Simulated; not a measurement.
# The ZnS/CdS superlattice along [001]: levels across the interface

Wanted: how the levels line up in the ZnS/CdS superlattice along [001]. Spin–orbit coupling is left out of the bands throughout.

Method: DFT, LDA, plane-wave PAW, scalar-relativistic; PAW set soft_1.

Most raw output is cut from this account.

### 1. The starting structure

The cell holds 16 atoms: 4 Zn, 8 S and 4 Cd. Its edges and angles: a = 4.049 Å, b = 4.049 Å, c = 22.002 Å, α = 90.0°, β = 90.0°, γ = 90.0°. It derives from ZnS and CdS. How the cell was made: superlattice; lower half ZnS; upper half CdS; 8 atomic planes a side; in-plane lattice 5.7258 Å as the cubic edge; in-plane lattice (Å): 5.7258. The structure's axis is c.

Coordinates:

```cif
data_structure
_symmetry_space_group_name_H-M 'P 1'
_symmetry_Int_Tables_number 1
_cell_length_a 4.0487
_cell_length_b 4.0487
_cell_length_c 22.0021
_cell_angle_alpha 90.000
_cell_angle_beta 90.000
_cell_angle_gamma 90.000
_cell_volume 360.66
loop_
_atom_site_label
_atom_site_type_symbol
_atom_site_fract_x
_atom_site_fract_y
_atom_site_fract_z
_atom_site_occupancy
Zn1 Zn 0.00000 0.00000 0.00000 1
S2 S 0.50000 0.00000 0.05738 1
Zn3 Zn 0.50000 0.50000 0.11476 1
S4 S 0.00000 0.50000 0.17215 1
Zn5 Zn 0.00000 0.00000 0.22953 1
S6 S 0.50000 0.00000 0.28691 1
Zn7 Zn 0.50000 0.50000 0.34429 1
S8 S 0.00000 0.50000 0.40167 1
Cd9 Cd 0.00000 0.00000 0.45905 1
S10 S 0.50000 0.00000 0.52667 1
Cd11 Cd 0.50000 0.50000 0.59429 1
S12 S 0.00000 0.50000 0.66191 1
Cd13 Cd 0.00000 0.00000 0.72953 1
S14 S 0.50000 0.00000 0.79715 1
Cd15 Cd 0.50000 0.50000 0.86476 1
S16 S 0.00000 0.50000 0.93238 1
```

### 2. Relaxation

Atoms near a foreign or missing neighbour move off the ideal sites, so they are relaxed first.

Contents of input.yaml:

```yaml
crystal:
  lattice:
    - [4.0487166524, 0.0, 0.0]
    - [0.0, 4.0487166524, 0.0]
    - [0.0, 0.0, 22.0021]
  atoms:
    - { symbol: Zn, position: [0.0, 0.0, 0.0] }
    - { symbol: S, position: [0.5, 0.0, 0.0573817386] }
    - { symbol: Zn, position: [0.5, 0.5, 0.1147634771] }
    - { symbol: S, position: [0.0, 0.5, 0.1721452157] }
    - { symbol: Zn, position: [0.0, 0.0, 0.2295269542] }
    - { symbol: S, position: [0.5, 0.0, 0.2869086928] }
    - { symbol: Zn, position: [0.5, 0.5, 0.3442904314] }
    - { symbol: S, position: [0.0, 0.5, 0.4016721699] }
    - { symbol: Cd, position: [0.0, 0.0, 0.4590539085] }
    - { symbol: S, position: [0.5, 0.0, 0.5266721699] }
    - { symbol: Cd, position: [0.5, 0.5, 0.5942904314] }
    - { symbol: S, position: [0.0, 0.5, 0.6619086928] }
    - { symbol: Cd, position: [0.0, 0.0, 0.7295269542] }
    - { symbol: S, position: [0.5, 0.0, 0.7971452157] }
    - { symbol: Cd, position: [0.5, 0.5, 0.8647634771] }
    - { symbol: S, position: [0.0, 0.5, 0.9323817386] }
kpoints:
  mp_grid: { grid: [6, 6, 2] }
scf:
  occupations: { method: fermi_dirac, width: 0.02 }
  n_extra_bands: 16
hamiltonian:
  xc: lda
  pseudopotentials: { kind: paw, paw: { folder: soft_1 }, xc_functional: pbe }
output:
  forces: true
relax:
  f_tol: 0.03
  max_steps: 40
  cell: { fix: [a, b, angles] }
```

Command:

```console
$ dft run input.yaml --threads 4 --pin off --max-ram 11264MiB --backend cpu --events-out ev --progress --plain --runs-dir out
```

Elapsed: 2 min, on 4 threads of AMD EPYC 7B13 (Zen 3), shared host; peak memory 1.5 GiB.

The steps of the relaxation:

```csv
step,energy less that of the first step (eV),largest force component (eV/Å),pressure (GPa),volume (Å³)
1,0.0000,1.3680,-4.00,360.66
2,-0.4432,0.3854,-2.45,349.04
3,-0.4732,0.0447,-1.80,345.10
4,-0.4734,0.0038,-1.82,345.24
5*,-0.4700,0.0038,-1.82,345.24
```

Relaxation steps marked * repeat the geometry before them on a plane-wave basis chosen anew for their cell, so energy and pressure can jump there.

The run keeps the 4 symmetry operations that it works with, so distortions that break them were not tested.

```csv
cell as run,before,after,change
a (Å),4.049,4.049,+0.0 %
b (Å),4.049,4.049,+0.0 %
c (Å),22.002,21.061,-4.3 %
volume (Å³/atom),22.54,21.58,-4.3 %
```

The atoms that moved most (Å, as changes of fractional coordinates times the final cell):

```csv
atom,dx,dy,dz,length
S16,0.000,0.000,0.220,0.220
S8,0.000,0.000,-0.220,0.220
Cd15,0.000,0.000,0.188,0.188
Zn7,0.000,0.000,-0.185,0.185
S14,0.000,0.000,0.162,0.162
S6,0.000,0.000,-0.160,0.160
Cd13,0.000,0.000,0.134,0.134
Zn5,0.000,0.000,-0.134,0.134
```

Numbers from this step:

```yaml
free_energy: -52424.0585 eV
fermi_energy: 7.245 eV
gap_by_band_count: 1.193 eV
symmetry_operations: 4
pressure: -1.824 GPa
```

The relaxation ends with a largest force component of 0.0038 eV/Å.

### 3. Bands by layer

The main run: states along the in-plane path, weighed by the side they lie on, with the projected DOS and the planar potential.

Contents of input.yaml:

```yaml
crystal:
  lattice:
    - [4.0487166524, 0.0, 0.0]
    - [0.0, 4.0487166524, 0.0]
    - [0.0, 0.0, 21.0610919189]
  atoms:
    - { symbol: Zn, position: [0.0, 0.0, -0.0014335681] }
    - { symbol: S, position: [0.5, 0.0, 0.054733446] }
    - { symbol: Zn, position: [0.5, 0.5, 0.1108268099] }
    - { symbol: S, position: [0.0, 0.5, 0.1670200132] }
    - { symbol: Zn, position: [0.0, 0.0, 0.2231712251] }
    - { symbol: S, position: [0.5, 0.0, 0.2793199637] }
    - { symbol: Zn, position: [0.5, 0.5, 0.3354929748] }
    - { symbol: S, position: [0.0, 0.5, 0.3912448822] }
    - { symbol: Cd, position: [0.0, 0.0, 0.4603631561] }
    - { symbol: S, position: [0.5, 0.0, 0.5292587614] }
    - { symbol: Cd, position: [0.5, 0.5, 0.5981347563] }
    - { symbol: S, position: [0.0, 0.5, 0.6670426027] }
    - { symbol: Cd, position: [0.0, 0.0, 0.7359073773] }
    - { symbol: S, position: [0.5, 0.0, 0.8048271811] }
    - { symbol: Cd, position: [0.5, 0.5, 0.8736926297] }
    - { symbol: S, position: [0.0, 0.5, 0.9428290564] }
kpoints:
  mp_grid: { grid: [6, 6, 2] }
scf:
  occupations: { method: fermi_dirac, width: 0.02 }
  n_extra_bands: 18
hamiltonian:
  xc: lda
  pseudopotentials: { kind: paw, paw: { folder: soft_1 }, xc_functional: pbe }
output:
  forces: true
  stress: true
  write_potential: true
  volumetric_format: []
  dos:
    projected: true
    de: 0.05
    e_range: [-30, 12]
    nscf_kmesh: { grid: [10, 10, 2] }
    method: { smearing: { sigma: 0.1, scheme: gaussian } }
  eigenstates:
    kpoints:
      - [0.5, 0.5, 0.0]
      - [0.46428571, 0.46428571, 0.0]
      - [0.42857143, 0.42857143, 0.0]
      - [0.39285714, 0.39285714, 0.0]
      - [0.35714286, 0.35714286, 0.0]
      - [0.32142857, 0.32142857, 0.0]
      # [... 26 more points ...]
      - [0.5, 0.4, 0.0]
      - [0.5, 0.45, 0.0]
    e_range: [-8.0, 6.0]
    unfold:
      supercell_matrix: [[1, 0, 0], [0, 1, 0], [0, 0, 1]]
      layers: { axis: 3, edges: [0.11215, 0.28953, 0.60191, 0.78953] }
```

Wall time 2.4 min (4 threads); peak memory 2 GiB; 9.4 min of CPU time.

This step gave:

* gap on the k-mesh: 1.193 eV
* zero of energy: valence-band maximum
* share of occupied states in no projected shell: 0.0112 of the occupied states in the window

A(k,E), total over k along the path and E. Zero: valence-band maximum.

Ten even steps from '0' (0.2 eV⁻¹) to '9' (19.0 eV⁻¹), each cell a mean:
```
22111122211111111112222333432211222
12222233322111111111100000122233221
22223333322111111111000000012322222
33332221223222222211111111123333333
11110001112222122222221222221001111
00000000001122222112222111100000000
00000000000001110000000000000000000
00000000000000000000000000000000000
00000000000000000000000000000000000
00000000000000000000000000000000000
00000000011222222221100000000000000
00000012333322322223344333211000000
00113433222233333332233454444321100
44554222233332223322222222344445544
55432223332223332232111000112333455
11222222222211111111111000000011111
11112221111111111111111111111111111
22222222211100000112222222222322222
22222111000000000000112222222222222
33332222222222222222222222222223333
99999999988888888888999999999999999
55554444444444444444444444444455555
```
Columns: k along the path (Å⁻¹) from 0 to 2.65; rows upwards: E (eV) from -7.10 to 6.17.

A(k,E), ZnS middle over k along the path and E. Zero: valence-band maximum.

Ten even steps from '_' (0.04 eV⁻¹) to '@' (6.68 eV⁻¹), each cell a mean:
```
..................____________________............::::::..............
..............::....__________________________________................
..........::::::::..____________________________________..::..____....
........________..::................__________________................
____________________::....______......................________________
______________________..::......................______________________
____________________________..________________________________________
______________________________________________________________________
______________________________________________________________________
______________________________________________________________________
____________________..................________________________________
____________..............................::............______________
______....::................................::------::....::....______
::::::::......__....................................::::......::::::::
--::....................::::::::::..::....____________..::::......::--
..............::::..................________________________..........
__________................______......________________________________
______..............________________............................______
::::::::::......________________________................::::::::::::::
----------::::::::::::::::::::::::::::::::::::::::::::::::::::--------
@@@@@@@@@@@@@@@@%%%%%%%%%%%%%%%%%%%%%%%%@@@@@@@@@@@@@@@@@@@@@@@@@@@@@@
------------------======================------------------------------
```
Columns: k along the path (Å⁻¹) from 0 to 2.65; rows upwards: E (eV) from -7.10 to 6.17.

A(k,E), CdS middle over k along the path and E. Zero: valence-band maximum.

Values in eV⁻¹, 12 rows by 16 columns, each cell a mean:
```
0.43 0.52 0.63 0.87 0.74 0.54 0.52 0.56 0.81 0.80 0.69 0.78 0.94 0.71 0.57 0.43
1.24 1.18 1.22 0.88 0.85 0.76 0.67 0.70 0.50 0.31 0.26 0.27 0.53 0.98 1.11 1.24
0.60 0.59 0.42 0.49 0.43 0.56 0.63 0.59 0.53 0.54 0.62 0.64 0.68 0.58 0.63 0.60
0.09 0.07 0.06 0.07 0.26 0.37 0.35 0.36 0.40 0.32 0.24 0.21 0.09 0.06 0.07 0.09
0.04 0.04 0.04 0.05 0.07 0.17 0.27 0.22 0.10 0.07 0.06 0.06 0.05 0.04 0.04 0.04
0.05 0.05 0.07 0.12 0.30 0.58 0.71 0.65 0.50 0.33 0.21 0.18 0.11 0.07 0.05 0.05
0.15 0.26 0.67 0.98 1.03 1.02 1.14 1.09 1.11 1.30 1.39 1.44 1.21 0.61 0.24 0.15
1.75 1.58 1.21 1.08 1.15 1.05 0.93 0.95 0.88 0.61 0.58 0.60 0.90 1.45 1.67 1.76
0.50 0.63 0.79 0.71 0.54 0.43 0.35 0.41 0.52 0.56 0.36 0.26 0.27 0.34 0.50 0.49
0.98 0.91 0.69 0.54 0.39 0.33 0.28 0.32 0.42 0.62 0.81 0.87 0.91 0.96 0.98 0.99
0.17 0.15 0.12 0.10 0.08 0.07 0.07 0.07 0.09 0.11 0.19 0.22 0.20 0.17 0.16 0.17
1.17 1.08 0.78 0.57 0.43 0.38 0.33 0.37 0.44 0.44 0.62 0.77 0.85 0.97 1.12 1.17
```
Columns: k along the path (Å⁻¹) from 0 to 2.65; rows upwards: E (eV) from -7.10 to 6.17.

Peaks of A(k,E) at the labelled points: for each region the eleven nearest the zero at most, each over 6 % of that point's highest, less those above the energy where the solved bands run out; weight and spread sum the levels within three half widths or 0.3 eV, so near peaks share levels. Peaks of the spectral function, the first 40 of 87 rows:

```csv
point,weight on,E (eV),A (1/eV),weight near the peak,rms spread of levels (eV)
M,total,-6.2,21.01,21,0.248
M,total,-5.12,7.947,4,0.028
M,total,-4.28,7.398,4,0.007
M,total,-2.38,14.67,16,0.283
M,total,3.26,3.768,2,0.001
M,total,4.22,9.98,8,0.263
M,total,4.84,5.581,5,0.294
M,total,5.9,5.255,4,0.118
M,ZnS middle,-6.22,7.436,7.382,0.238
M,ZnS middle,-5.1,2.904,1.577,0.023
M,ZnS middle,-2.66,2.172,2.432,0.264
M,ZnS middle,-1.96,1.765,1.789,0.226
M,ZnS middle,3.26,0.472,0.237,0.001
M,ZnS middle,4.24,1.451,0.99,0.197
M,ZnS middle,5.08,1.223,0.724,0.104
M,ZnS middle,5.96,1.562,1.228,0.12
M,CdS middle,-6.84,2.439,2.535,0.267
M,CdS middle,-4.28,2.159,1.317,0.006
M,CdS middle,-2.36,3.431,2.696,0.16
M,CdS middle,3.26,0.903,0.496,0.001
M,CdS middle,4.22,2.152,1.812,0.273
M,CdS middle,4.82,1.17,1.2,0.33
M,CdS middle,5.8,0.522,0.343,0.117
Γ,total,-4.2,2.465,2,0.299
Γ,total,-3.58,4.035,2,0.027
Γ,total,-2.42,7.772,8,0.296
Γ,total,-2.02,5.793,8,0.386
Γ,total,-1.38,8.118,6,0.143
Γ,total,-0.58,7.667,9,0.394
Γ,total,-0.12,5.863,7,0.254
Γ,total,1.2,2.135,1,0
Γ,total,2.58,5.601,5,0.242
Γ,total,3.22,4.587,5,0.323
Γ,total,4.1,6.079,6,0.28
Γ,ZnS middle,-6.56,6.627,6.944,0.216
Γ,ZnS middle,-6.18,5.787,7.36,0.24
Γ,ZnS middle,-3.56,0.945,0.443,0.023
Γ,ZnS middle,-2.82,1.975,1.727,0.2
Γ,ZnS middle,-2.48,1.637,1.963,0.285
Γ,ZnS middle,-1.42,1.419,1.292,0.291
```

The DOS has structure finer than the step of the table below, so its rows give means over 0.5 eV, whole bins alone (the curve runs from -14.9 to 5.87 eV). Peaks (eV: height): total -7.83: 61.9, -7.43: 65.3, -6.53: 60.0, -6.23: 65.2; S 3p -4.73: 5.64, -4.33: 8.66, -1.73: 13.6, -1.13: 13.1; Zn 3d -6.53: 54.1, -6.23: 62.6; Cd 4d -7.83: 57.0, -7.43: 63.5; S 3s -12.13: 30.8.

* holds the states left over by the projection beside any projected weight of its own, shared among the starred shells. The DOS by E, zero at the valence-band maximum; means over each step; 7 of 9 lines; values in states/eV/cell:

```csv
E (eV),total,S 3p,Zn 3d,Cd 4d,S 3s,Cd 5s,Zn 4s
-14.0,0,0,0,0,0,0,0
-13.5,0.0458,1.5e-4,1.8e-4,7.3e-5,0.0292,8.1e-4,0.0152
-13.0,1.96,0.0139,0.0204,0.00833,1.34,0.0717,0.498
-12.5,12.1,0.0622,0.226,0.408,9.50,0.923,0.906
-12.0,17.8,0.0445,0.522,0.988,15.3,0.524,0.350
-11.5,0.0819,2.6e-4,0.00594,0.00135,0.0727,7.1e-4,5.2e-4
-11.0,0,0,0,0,0,0,0
-10.5,0,0,0,0,0,0,0
-10.0,0,0,0,0,0,0,0
-9.5,0,0,0,0,0,0,0
-9.0,0,0,0,0,0,0,0
-8.5,4.0e-4,3.5e-5,0,3.6e-4,0,0,0
-8.0,22.4,1.62,0.0472,20.6,0.0213,0.0806,0.0160
-7.5,48.2,1.46,0.323,45.9,0.219,0.194,0.0678
-7.0,9.80,0.308,0.753,7.91,0.598,0.171,0.0322
-6.5,45.2,3.04,41.0,0.524,0.0846,0.0335,0.439
-6.0,33.9,0.566,32.2,0.304,0.435,0.0647,0.219
-5.5,0.698,0.114,0.498,0.00812,0.0335,0.00726,0.0338
-5.0,5.87,3.54,0.643,0.0708,0.155,0.157,1.24
-4.5,9.64,5.91,0.688,0.183,0.333,1.43,0.967
-4.0,7.58,4.53,0.445,0.307,0.414,1.35,0.415
-3.5,4.04,2.54,0.254,0.202,0.328,0.422,0.203
-3.0,7.91,6.33,0.394,0.218,0.243,0.253,0.171
-2.5,11.6,9.70,0.396,0.372,0.215,0.229,0.164
-2.0,14.1,12.1,0.400,0.463,0.162,0.174,0.117
-1.5,14.6,12.8,0.413,0.513,0.101,0.102,0.0699
-1.0,12.8,11.4,0.339,0.523,0.0697,0.0614,0.0458
-0.5,6.69,5.97,0.197,0.280,0.0251,0.0181,0.0168
0.0,1.00,0.907,0.0326,0.0426,0.00241,0.00128,0.00163
0.5,2.0e-4,1.8e-4,0,0,0,0,0
1.0,0.0144,4.8e-4,0,0,0.00488,0.00628,0.00265
1.5,0.124,0.0249,3.2e-4,5.1e-4,0.0302,0.0543,0.0110
2.0,0.349,0.0777,5.3e-4,0.00159,0.0768,0.141,0.0407
2.5,1.28,0.269,0.00181,0.00271,0.188,0.418,0.209
3.0,4.39,0.830,0.00700,0.00508,0.401,1.06,0.881
3.5,7.97,1.36,0.0125,0.0108,0.500,1.35,1.54
4.0,10.0,1.73,0.0121,0.0174,0.406,2.07,1.30
4.5,8.96,1.63,0.0124,0.0154,0.207,1.46,1.35
5.0,7.85,1.31,0.00918,0.0115,0.0897,0.979,0.930
5.5,11.1,1.21,0.0101,0.0148,0.0549,0.611,0.892
```

Sums over each group's atoms; a table of it gives point samples, which can step over narrow peaks. DOS of the group against E, zero at the valence-band maximum; 7 of 14 lines; values in states/eV:

```csv
E (eV),other atoms: S 3p,other atoms: Zn 3d,other atoms: Cd 4d,other atoms: S 3s,ZnS middle: Zn 3d,CdS middle: Cd 4d,ZnS middle: S 3p
-14,0,0,0,0,0,0,0
-13,0.00900,0.0126,0.00664,0.973,0.00554,2.5e-4,0.00403
-12,0.0335,0.462,0.832,12.9,0.147,0.290,0.00987
-11,0,0,0,0,0,0,0
-10,0,0,0,0,0,0,0
-9,0,0,0,0,0,0,0
-8,1.03,0.0323,12.7,0.0123,9.0e-4,4.89,4.7e-5
-7,0.217,0.223,5.26,0.457,0.0278,2.55,0.00446
-6,0.383,24.8,0.290,0.397,8.62,0.0174,0.0860
-5,2.79,0.504,0.0717,0.122,0.186,0.00597,0.917
-4,3.24,0.336,0.226,0.319,0.0993,0.0827,0.354
-3,4.65,0.295,0.160,0.178,0.111,0.0454,1.24
-2,8.99,0.296,0.345,0.122,0.0955,0.119,1.43
-1,8.88,0.261,0.410,0.0538,0.0844,0.136,1.24
0,0.539,0.0198,0.0244,0.00191,0.00705,0.00823,0.102
1,4.2e-4,0,0,0.00319,0,0,0
2,0.0556,4.2e-4,0.00115,0.0541,9.0e-5,4.8e-4,0.00354
3,0.600,0.00477,0.00376,0.309,0.00181,0.00119,0.0868
4,1.29,0.00846,0.0124,0.292,0.00241,0.00435,0.141
5,0.995,0.00719,0.00880,0.0713,0.00230,0.00297,0.158
```

This run's widths, added to any smearing of the DOS itself: Gaussian 0.35 eV, Lorentzian 0.1 eV plus 0.05 an eV of depth. The intensity by binding energy, zero at the valence-band maximum; values in % of the maximum within 13 eV:

```csv
binding energy (eV),21.2 eV,60 eV,1486.7 eV,5950 eV
-1.0,1.42,0.257,0.294,0.319
-0.5,2.42,0.340,0.385,0.408
0.0,11.7,0.928,1.01,0.942
0.5,49.7,3.25,3.47,3.10
1.0,87.3,5.51,5.92,5.49
1.5,98.7,6.08,6.63,6.44
2.0,92.7,5.79,6.46,6.93
2.5,74.1,4.92,5.70,6.88
3.0,49.7,3.77,4.60,6.37
3.5,28.3,3.07,4.10,7.18
4.0,36.9,4.08,5.73,11.7
4.5,42.0,4.68,6.61,12.9
5.0,28.3,4.87,6.48,9.07
5.5,15.2,7.96,10.1,7.51
6.0,36.6,27.4,35.8,19.2
6.5,52.2,38.1,47.6,27.8
7.0,41.9,47.3,49.9,46.7
7.5,75.0,97.2,97.4,97.3
8.0,48.6,59.5,59.4,59.5
8.5,12.1,14.4,14.6,14.8
9.0,4.84,5.59,5.86,6.29
9.5,2.72,3.09,3.41,4.13
10.0,1.78,2.07,2.50,3.67
10.5,1.28,1.63,2.30,4.34
11.0,0.966,1.64,2.92,7.05
11.5,-,2.65,6.07,17.5
12.0,-,6.07,15.7,48.2
12.5,-,5.22,14.0,44.2
13.0,-,2.22,5.87,18.5
13.5,-,1.04,2.46,7.34
14.0,-,0.627,1.31,3.61
14.5,-,0.447,0.851,2.18
```

(Part 1 of 2 ends here.)

[Logs are printed without paths, hosts, clocks, repeated set-up lines and the standing remarks that a program may print on its own settings, such as how far it seeks lower states.]

[Hosts, paths, dates, database ids (printed as entryN), source tags and the programs' standing remarks are cut or masked in the printed files.]

[Maps of the electrostatic potential energy from the program leave out the sawtooth potential of an applied field or a dipole correction, so their vacuum need not be flat; work functions include it.]
